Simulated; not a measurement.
**SiO2: band edges, effective masses and transport**

Wanted: the gap, valleys, effective masses and constant-relaxation-time transport of SiO2.

Program: an electronic-structure code. Level of theory: DFT PBEsol, scalar-relativistic, plane waves, PAW; PAW set soft_1. Results are calculated unless marked as measured.

## Step 1: The starting structure

Symmetry: I-42d, No. 122, tetragonal system. Conventional cell: a = 4.748 Å, b = 4.748 Å, c = 7.488 Å, α = 90.00°, β = 90.00°, γ = 90.00°. Si has 4 O at 1.62 Å nearest. O has 2 Si at 1.62 Å nearest. Farther neighbours and most contacts between anions are not listed.

## Step 2: A first look on a coarse mesh

A cheap first run: it tells metal from semiconductor and sets the mesh and the occupations of what follows.

Contents of input.yaml:

```yaml
crystal:
  lattice:
    - [-2.37405, 2.37405, 3.744]
    - [2.37405, -2.37405, 3.744]
    - [2.37405, 2.37405, -3.744]
  atoms:
    - { symbol: Si, position: [0.0, 0.0, 0.0] }
    - { symbol: Si, position: [0.75, 0.25, 0.5] }
    - { symbol: O, position: [0.99838, 0.625, 0.87338] }
    - { symbol: O, position: [0.375, 0.24838, 0.37338] }
    - { symbol: O, position: [0.75162, 0.125, 0.12662] }
    - { symbol: O, position: [0.875, 0.00162, 0.62662] }
kpoints:
  mp_grid: { grid: [6, 6, 6] }
hamiltonian:
  xc: pbesol
  pseudopotentials: { kind: paw, paw: { folder: soft_1 }, xc_functional: pbe }
scf:
  occupations: { method: gaussian, width: 0.1 }
output:
  forces: true
  stress: true
  eigenvalues: true
basis:
  ecutwfc: 600.0
```

Command:

```console
$ dft run input.yaml --threads 8 --pin off --max-ram 16384MiB --backend cpu --events-out ev --progress --plain --runs-dir out
```

Numbers of over 12 decimals in the logs are rounded to 6 here.

What it wrote:

```text
Engine: dft, aarch64-unknown-linux-gnu
Pseudopotentials: kind: paw
Pseudopotential: Si, paw, valence charge 4, recommended cutoff 420 eV (normal), soft_1/Si.paw
Pseudopotential: O, paw, valence charge 6, recommended cutoff 420 eV (normal), soft_1/O.paw
Functional definition: PBEsol
  exchange = pbesol_x
  correlation = pbesol_c
Crystal: 6 atoms, lattice volume = 84.406 Å³
Basis set: ecut = 600 eV, 2823 PW (Γ), exchange–correlation on 90×90×90 points (8 copies of the dense FFT grid, shifted against one another)
Bands: 22, of which v1, the nominal top of the filled ones, is band 16 counted from 1 (15 counted from 0)
Symmetry: 8 space group operations
Space group: I-42d (ITA 122), of the structure as read, at distance tolerance 4.4e-5 Å
k-points: 30 of 216 (time reversal used)
Non-local potential: Si, projectors of the file, l = 0: 2, l = 1: 2, l = 2: 1
Non-local potential: O, projectors of the file, l = 0: 2, l = 1: 2, l = 2: 1
PAW form: soft (Blöchl's): semilocal exchange-correlation on the pseudo side does not see the compensation charge
PAW frozen core: Si, regenerated for the run's functional, and the local potential with it (the file was generated under x = pbe(κ = 0.804, μ = 0.219515), c = pbe(β = 0.066725))
PAW frozen core: O, regenerated for the run's functional, and the local potential with it (the file was generated under x = pbe(κ = 0.804, μ = 0.219515), c = pbe(β = 0.066725))
PAW one-centre angular grid: Si, 110 points (default); XC on 64 Gauss nodes
PAW one-centre angular grid: O, 110 points (default); XC on 64 Gauss nodes
Initial density: superposition of atomic densities (chi_scale 0.1, normalization cell, long waves kept (reshape's long-wave potential 0.00 eV rms))
Initial wavefunctions: pseudopotential atomic-orbital guess
Functional: x = pbesol(κ = 0.804, μ = 0.123457), c = pbesol(β = 0.046)
SCF iter   1: F=—  HF=-3496.144789 eV  |F-HF|=—  |Δ(HF+E_count)|=         —  Δρ=1.16e-1  dr2=1.04e1  ethr=3.10e-3  ⟨swp⟩=6.5  Hψ=3798  notcnv=0
preconditioner: auto → none  [insulator: Δε(μ)=7.257 eV  Ē_g=17.763 eV  σ=0.100 eV  W_gap=1.00  n_scr=14 (ndim 8)  ℏωp=22.9 eV  f_vac=0.102  D(μ)=0.00/eV (n_scr^D=0)  ε∞_Penn≈2.7]
SCF iter   2: F=—  HF=-3493.590165 eV  |F-HF|=—  |Δ(HF+E_count)|=    2.55e0  Δρ=6.20e-2  dr2=1.38e0  ethr=3.10e-3  ⟨swp⟩=4.0  Hψ=2000  notcnv=0  defer=56
SCF iter   3: F=—  HF=-3493.229141 eV  |F-HF|=—  |Δ(HF+E_count)|=   3.61e-1  Δρ=1.93e-2  dr2=1.40e-1  ethr=3.10e-3  ⟨swp⟩=2.3  Hψ=1210  notcnv=0  defer=29
automatic band count: iteration 3 solves 21 bands in place of 22: the levels show a gap, and the empty bands left out lie too high to hold charge; the band table lists the bands solved (type scf.n_extra_bands for more)
SCF iter   4: F=—  HF=-3493.240129 eV  |F-HF|=—  |Δ(HF+E_count)|=   1.10e-2  Δρ=1.42e-3  dr2=9.26e-4  ethr=4.38e-4  ⟨swp⟩=2.4  Hψ=1094  notcnv=0  defer=30
SCF iter   5: F=—  HF=-3493.240672 eV  |F-HF|=—  |Δ(HF+E_count)|=   5.44e-4  Δρ=2.47e-4  dr2=2.31e-5  ethr=2.89e-6  ⟨swp⟩=2.4  Hψ=1066  notcnv=0
automatic band count: iteration 5 solves 20 bands in place of 21: the levels show a gap, and the empty bands left out lie too high to hold charge; the band table lists the bands solved (type scf.n_extra_bands for more)
SCF iter   6: F=—  HF=-3493.240715 eV  |F-HF|=—  |Δ(HF+E_count)|=   4.24e-5  Δρ=3.59e-5  dr2=8.76e-7  ethr=7.23e-8  ⟨swp⟩=2.0  Hψ=1080  notcnv=0
SCF iter   7: F=-3493.240715 eV  HF=-3493.240715 eV  |F-HF|=2.92e-9  |Δ(HF+E_count)|=   2.40e-7  Δρ=5.51e-6  dr2=2.20e-8  ethr=3.13e-10  ⟨swp⟩=7.9  Hψ=3436  notcnv=0
SCF 1 converged in 7 iterations: F = -3493.240715 eV  dr2 = 2.20e-8
  greatest PAW one-centre occupation: 0.860 electrons in one spin orbital (limit 2), on the O atom at site 5 (counted from 0), in its partial waves of l = 0
SCF converged after 7 iterations
Free energy (F): -3493.240715 eV
Harris-Foulkes:  -3493.240715 eV  (|F-HF|=2.92e-9)
Internal energy: -3493.240715 eV  (E = F + TS)
E sigma→0 (E₀):  -3493.240715 eV
Fermi energy:    4.050719 eV
--- Per-component energies (eV) ---
  E_band       = -174.354786
  E_kinetic    = 774.462010
  E_local      = -2179.080767  (includes V_loc(G=0)·N_el)
  E_nonlocal   = 255.546495
  E_hartree    = 809.075137
  E_xc         = -396.825516
  E_vxc        = -461.283935  (∫ρ·V_xc dr)
  E_paw        = -1627.922874  (= ΣΔE_a)
  E_vpaw       = -182.149031  (= ΣTr[D̂ρ^β])
  E_aug_tail   = 0.000810  (compensation charges beyond the density's cutoff)
  E_ewald      = -1128.700283
  E_core_change = 0.204273  (= ΣΔE_core)
  E_smearing   = -0.000000  (= −TS)
  E_closure    = 0.000000  (closes the sum)
  Σ components = -3493.240715   (vs F -3493.240715, Δ=0.00e0)
--- Forces (eV/Å), atoms counted from 1 ---
  atom   1  Si     0.00000000    -0.00000000    -0.00000000
  atom   2  Si     0.00000000     0.00000000     0.00000000
  atom   3  O     -0.00000000     0.00130415    -0.00000000
  atom   4  O      0.00130415     0.00000000     0.00000000
  atom   5  O     -0.00000000    -0.00130415     0.00000000
  atom   6  O     -0.00130415     0.00000000     0.00000000
  max |Σ_I F_I| component: 1.73e-17 eV/Å
--- Stress (GPa, compression-positive) ---
        1.838735       0.000000       0.000000
        0.000000       1.838735       0.000000
        0.000000       0.000000      -0.205104
  P = ⅓ Tr σ = 1.1575 GPa (11.575 kbar)
--- Band table (eV; the first three rows and the last of 30) ---
  k-point 0: bands = [... 12 lower, -0.2503, 0.0178, 1.0610, 1.0610, 7.0392, 9.6605, 12.2786, 12.2786]
  k-point 1: bands = [... 12 lower, -0.2662, 0.1938, 1.0107, 1.0156, 7.6758, 10.0826, 11.4776, 12.0437]
  k-point 2: bands = [... 12 lower, -0.0663, 0.4033, 0.8967, 0.9094, 9.1080, 10.9620, 10.9647, 11.3934]
  k-point 29: bands = [... 12 lower, -0.4476, -0.4476, 0.9568, 0.9568, 10.0424, 10.0424, 10.6733, 10.6733]
```

It took 1.2 s on 8 threads of Arm Neoverse V2, shared host; peak memory 0.43 GiB.

The column dr2 measures how far the density is from self-consistency, as an energy; F and HF (Harris–Foulkes) agree once it is small.

This step gave:

- free energy: -3493.2407 eV
- pressure: 1.157 GPa
- energy per atom: -582.2068 eV
- volume per atom: 14.07 Å³/atom
- VBM k: 0, 0, 0
- CBM k: 0, 0, 0
- gap on the ground-state mesh: 5.978 eV
- direct gap on the ground-state mesh: 5.978 eV

The cell starts compressed (1.2 GPa), and the mesh shows a gap of 5.98 eV.

## Step 3: Relaxation

Gaps and masses hang on the geometry, which is therefore relaxed at this level first.

input.yaml: that of step 2 with these lines changed.

```diff
@@ -18,3 +18,3 @@
 scf:
-  occupations: { method: gaussian, width: 0.1 }
+  occupations: { method: gaussian, width: 0.02 }
 output:
@@ -25 +25,6 @@
   ecutwfc: 600.0
+relax:
+  adjacent_minimum: "off"
+  f_tol: 0.005
+  max_steps: 80
+  cell: { stress_tol: 0.05 }
```

What it wrote:

```text
[...]
Crystal: 6 atoms, lattice volume = 84.406 Å³
Basis set: ecut = 600 eV, 2823 PW (Γ), exchange–correlation on 90×90×90 points (8 copies of the dense FFT grid, shifted against one another)
Bands: 22, of which v1, the nominal top of the filled ones, is band 16 counted from 1 (15 counted from 0)
Symmetry: 8 space group operations
[...]
k-points: 30 of 216 (time reversal used)
[...]
SCF iter   1: F=—  HF=-3496.144838 eV  |F-HF|=—  |Δ(HF+E_count)|=         —  Δρ=1.16e-1  dr2=1.04e1  ethr=3.10e-3  ⟨swp⟩=7.2  Hψ=3947  notcnv=0
[...]
SCF iter   7: F=-3493.240715 eV  HF=-3493.240715 eV  |F-HF|=8.02e-9  |Δ(HF+E_count)|=   1.65e-7  Δρ=4.69e-6  dr2=1.26e-8  ethr=3.13e-10  ⟨swp⟩=13.5  Hψ=3990  notcnv=0
SCF 1 converged in 7 iterations: F = -3493.240715 eV  dr2 = 1.26e-8
[...]
relax step   1: F+E_penalty+E_count = -3493.24071458 eV  Δ(F+E_penalty+E_count) = +0.000e0 eV  max|allowed force component| = 1.317e-3 eV/Å  Δτ_max = 0.0000 Å  P = +1.158 GPa  Ω = 84.406 Å³  (7 SCF iters, dr2 threshold 1.00e-7 eV, accepted)
Crystal: 6 atoms, lattice volume = 85.183 Å³
Basis set: ecut = 600 eV, 2847 PW (Γ), exchange–correlation on 90×90×90 points (8 copies of the dense FFT grid, shifted against one another)
[...]
iter 1 solved again at ethr=5.42e-6 eV; its pass at ethr=3.10e-3 eV (dr2=1.73e-3 eV) is discarded
[...]
SCF iter   5: F=-3493.253045 eV  HF=-3493.253045 eV  |F-HF|=1.54e-8  |Δ(HF+E_count)|=   4.85e-7  Δρ=7.45e-6  dr2=1.56e-8  ethr=1.87e-9  ⟨swp⟩=6.3  Hψ=3027  notcnv=0
SCF 2 converged in 5 iterations: F = -3493.253045 eV  dr2 = 1.56e-8
relax step   2: F+E_penalty+E_count = -3493.25304453 eV  Δ(F+E_penalty+E_count) = -1.233e-2 eV  max|allowed force component| = 4.442e-2 eV/Å  Δτ_max = 0.0096 Å  P = +0.573 GPa  Ω = 85.183 Å³  energy of the carried Pulay correction = -1.018e-4 eV  (5 SCF iters, dr2 threshold 6.00e-7 eV, accepted)
Crystal: 6 atoms, lattice volume = 88.352 Å³
Basis set: ecut = 600 eV, 2927 PW (Γ), exchange–correlation on 90×90×90 points (8 copies of the dense FFT grid, shifted against one another)
[...]
SCF iter   6: F=-3493.280721 eV  HF=-3493.280721 eV  |F-HF|=6.93e-9  |Δ(HF+E_count)|=   8.30e-7  Δρ=3.81e-6  dr2=5.24e-9  ethr=1.87e-9  ⟨swp⟩=6.9  Hψ=3166  notcnv=0
SCF 3 converged in 6 iterations: F = -3493.280721 eV  dr2 = 5.24e-9
[...]
relax step   3: F+E_penalty+E_count = -3493.28072133 eV  Δ(F+E_penalty+E_count) = -2.768e-2 eV  max|allowed force component| = 6.700e-2 eV/Å  Δτ_max = 0.0600 Å  P = +0.022 GPa  Ω = 88.352 Å³  energy of the carried Pulay correction = -5.110e-4 eV  (6 SCF iters, dr2 threshold 6.00e-7 eV, accepted)
[...]
relax step   4: F+E_penalty+E_count = -3493.28506856 eV  Δ(F+E_penalty+E_count) = -4.347e-3 eV  max|allowed force component| = 7.931e-2 eV/Å  Δτ_max = 0.0205 Å  P = -0.552 GPa  Ω = 89.650 Å³  energy of the carried Pulay correction = -6.682e-4 eV  (5 SCF iters, dr2 threshold 6.00e-7 eV, accepted)
[...]
relax step   5: F+E_penalty+E_count = -3493.28840225 eV  Δ(F+E_penalty+E_count) = -3.334e-3 eV  max|allowed force component| = 1.216e-2 eV/Å  Δτ_max = 0.0346 Å  P = +0.182 GPa  Ω = 90.831 Å³  energy of the carried Pulay correction = -8.092e-4 eV  (5 SCF iters, dr2 threshold 6.00e-7 eV, accepted)
[...]
relax step   6: F+E_penalty+E_count = -3493.28846288 eV  Δ(F+E_penalty+E_count) = -6.064e-5 eV  max|allowed force component| = 6.499e-4 eV/Å  Δτ_max = 0.0016 Å  P = -0.010 GPa  Ω = 91.010 Å³  energy of the carried Pulay correction = -8.308e-4 eV  (5 SCF iters, dr2 threshold 1.07e-7 eV, accepted)
[...]
SCF iter   5: F=-3493.289588 eV  HF=-3493.289588 eV  |F-HF|=2.82e-11  |Δ(HF+E_count)|=   1.67e-9  Δρ=1.53e-7  dr2=1.16e-11  ethr=1.00e-12  ⟨swp⟩=5.6  Hψ=2750  notcnv=0
SCF 7 converged in 5 iterations: F = -3493.289588 eV  dr2 = 1.16e-11
relax step   7: F+E_penalty+E_count = -3493.28958825 eV  Δ(F+E_penalty+E_count) = -1.125e-3 eV  max|allowed force component| = 9.291e-4 eV/Å  Δτ_max = 0.0000 Å  P = -0.007 GPa  Ω = 91.010 Å³  stress off target by 1.98e-2 GPa  SCF on the basis re-selected at this cell (its energy is not comparable with the rows above)  (5 SCF iters)
basis re-selected at this cell: Δ(F+E_penalty+E_count) = -1.125e-3 eV, ΔP = +0.003 GPa vs the last step (what re-selecting the basis moved, of the pressure what is left beyond the Pulay correction that the steps carried, after the strain that the cell walked since its last selection, with what the two solves' SCF thresholds leave and, on support functions, any second-order correction that the steps lacked; it is no m [...]
SCF converged after 5 iterations
Free energy (F): -3493.289588 eV
[...]
Internal energy: -3493.289588 eV  (E = F + TS)
E sigma→0 (E₀):  -3493.289588 eV
Fermi energy:    3.490036 eV
[...]
--- Forces (eV/Å), atoms counted from 1 ---
  atom   1  Si     0.00000000     0.00000000    -0.00000000
  atom   2  Si    -0.00000000     0.00000000     0.00000000
  atom   3  O      0.00000000    -0.00092910     0.00000000
  atom   4  O     -0.00092910    -0.00000000    -0.00000000
  atom   5  O      0.00000000     0.00092910    -0.00000000
  atom   6  O      0.00092910    -0.00000000     0.00000000
  max |Σ_I F_I| component: 7.29e-17 eV/Å
--- Stress (GPa, compression-positive) ---
       -0.000936       0.000000       0.000000
        0.000000      -0.000936      -0.000000
        0.000000      -0.000000      -0.019849
  P = ⅓ Tr σ = -0.0072 GPa (-0.072 kbar)
--- Band table (eV; the first three rows and the last of 30) ---
  k-point 0: bands = [... 12 lower, -0.9430, -0.1180, 0.5803, 0.5803, 6.3997, 9.2490, 11.0037, 11.0037, ... 2 higher]
  k-point 1: bands = [... 12 lower, -1.0131, -0.0704, 0.4987, 0.5034, 6.9707, 9.5767, 10.3344, 10.8253, ... 2 higher]
  k-point 2: bands = [... 12 lower, -0.8366, -0.0872, 0.3144, 0.3483, 8.3055, 10.0630, 10.1557, 10.7336, ... 2 higher]
  k-point 29: bands = [... 12 lower, -0.8840, -0.8840, 0.2631, 0.2631, 9.3912, 9.3912, 10.6915, 10.6915, ... 2 higher]
--- Relaxed structure (6 steps of the walk, 6 accepted, 1 SCFs on fresh bases) ---
  F+E_penalty+E_count = -3493.28958825 eV   max|allowed force component| = 9.291e-4 eV/Å   (the final SCF, on the basis selected at the relaxed cell)
  cell:  # Å, volume = 91.0098 Å³
    - [-2.490223, 2.490223, 3.669036]
    - [2.490223, -2.490223, 3.669036]
    - [2.490223, 2.490223, -3.669036]
  atoms:
    - { symbol: Si, position: [1.82675541372002e-19, -1.2178369424800174e-19, 0] }
    - { symbol: Si, position: [0.75, 0.250000, 0.5] }
    - { symbol: O, position: [0.971789, 0.625000, 0.846789] }
    - { symbol: O, position: [0.375, 0.221789, 0.346789] }
    - { symbol: O, position: [0.778211, 0.125000, 0.153211] }
    - { symbol: O, position: [0.875000, 0.028211, 0.653211] }
```

The job ended after 9.5 s (8 threads; peak memory 0.5 GiB).

The steps of the relaxation:

```tsv
step	energy less that of the first step (eV)	largest force component (eV/Å)	pressure (GPa)	volume (Å³)
1	0.0000	0.0013	1.16	84.41
2	-0.0123	0.0444	0.57	85.18
3	-0.0400	0.0670	0.02	88.35
4	-0.0444	0.0793	-0.55	89.65
5	-0.0477	0.0122	0.18	90.83
6	-0.0477	0.0006	-0.01	91.01
7*	-0.0489	0.0009	-0.01	91.01
```

Relaxation steps marked * repeat the geometry before them on a plane-wave basis chosen anew for their cell, so energy and pressure can jump there.

Forces are held to the 8 operations that the run works with; a distortion that breaks them can't arise in this run.

```tsv
conventional cell, symmetrised	before	after	change
a (Å)	4.748	4.980	+4.9 %
b (Å)	4.748	4.980	+4.9 %
c (Å)	7.488	7.338	-2.0 %
volume (Å³/atom)	14.07	15.17	+7.8 %
```

The atoms that moved most (Å, as changes of fractional coordinates times the final cell):

```tsv
atom	dx	dy	dz	length
O6	0.132	0.000	0.000	0.132
O3	0.000	-0.132	0.000	0.132
O4	-0.132	0.000	0.000	0.132
O5	0.000	0.132	0.000	0.132
```

Final coordinates:

```xyz
6
Lattice="-2.4902 2.4902 3.6690 2.4902 -2.4902 3.6690 2.4902 2.4902 -3.6690" Properties=species:S:1:pos:R:3 pbc="T T T"
Si    0.0000    0.0000    0.0000
Si    0.0000    2.4902    1.8345
O     1.2451    2.9723    2.7518
O     0.4821    1.2451    0.9173
O    -1.2451    2.0082    2.7518
O    -0.4821    3.7353    0.9173
```

Numbers from this step:

```yaml
free_energy: -3493.2896 eV
pressure: -0.007240 GPa
energy_per_atom: -582.2149 eV
volume_per_atom: 15.17 Å³/atom
gap_on_the_ground_state_mesh: 5.819 eV
direct_gap_on_the_ground_state_mesh: 5.819 eV
```

The relaxation ends with a largest force component of 9.3e-4 eV/Å and a pressure of -0.01 GPa.

## Step 4: Tight relaxation

The runs that follow take small differences, which need a base closer to rest than an ordinary relaxation gives.

input.yaml, the sections that differ from step 3:

```yaml
crystal:
  lattice:
    - [-2.4902225713, 2.4902225713, 3.6690358154]
    - [2.4902225713, -2.4902225713, 3.6690358154]
    - [2.4902225713, 2.4902225713, -3.6690358154]
  atoms:
    - { symbol: Si, position: [0.0, 0.0, 0.0] }
    - { symbol: Si, position: [0.75, 0.25, 0.5] }
    - { symbol: O, position: [0.9717891287, 0.625, 0.8467891287] }
    - { symbol: O, position: [0.375, 0.2217891287, 0.3467891287] }
    - { symbol: O, position: [0.7782108713, 0.125, 0.1532108713] }
    - { symbol: O, position: [0.875, 0.0282108713, 0.6532108713] }
scf:
  occupations: { method: fixed }
relax:
  adjacent_minimum: "off"
  f_tol: 0.001
  max_steps: 60
  cell: { stress_tol: 0.01 }
# kpoints, hamiltonian, output, basis: as in step 3
```

What it wrote:

```text
[...]
Crystal: 6 atoms, lattice volume = 91.010 Å³
Basis set: ecut = 600 eV, 3043 PW (Γ), exchange–correlation on 90×90×90 points (8 copies of the dense FFT grid, shifted against one another)
Bands: 22, of which v1, the nominal top of the filled ones, is band 16 counted from 1 (15 counted from 0)
Symmetry: 8 space group operations
[...]
k-points: 30 of 216 (time reversal used)
[...]
cell:  # Å, volume = 91.0236 Å³
    - [-2.490766, 2.490766, 3.667992]
    - [2.490766, -2.490766, 3.667992]
    - [2.490766, 2.490766, -3.667992]
  atoms:
    - { symbol: Si, position: [0, 0, 0] }
    - { symbol: Si, position: [0.75, 0.250000, 0.5] }
    - { symbol: O, position: [0.971714, 0.625000, 0.846714] }
    - { symbol: O, position: [0.375, 0.221714, 0.346714] }
    - { symbol: O, position: [0.778286, 0.125000, 0.153286] }
    - { symbol: O, position: [0.875000, 0.028286, 0.653286] }
[key lines of the parts left out:]
SCF converged after 5 iterations
Free energy (F): -3493.289592 eV
Fermi energy:    0.579316 eV
P = ⅓ Tr σ = -0.0039 GPa (-0.039 kbar)
```

Run time: 5.7 s. Hardware: 8 threads; peak memory 0.5 GiB; 39 s of CPU time.

Little changed from the start: no atom moved by 0.005 Å and no cell edge by 0.1 %.

Numbers from this step:

```yaml
pressure: -0.003921 GPa
```

[end of part 1 of 2]

[Launcher and loader lines and one remark on files are left out of these logs.]

[Logs are printed without paths, hosts, clocks, repeated set-up lines and the standing remarks that a program may print on its own settings, such as how far it seeks lower states.]

[Hosts, paths, dates, database ids (printed as entryN), source tags and the programs' standing remarks are cut or masked in the printed files.]
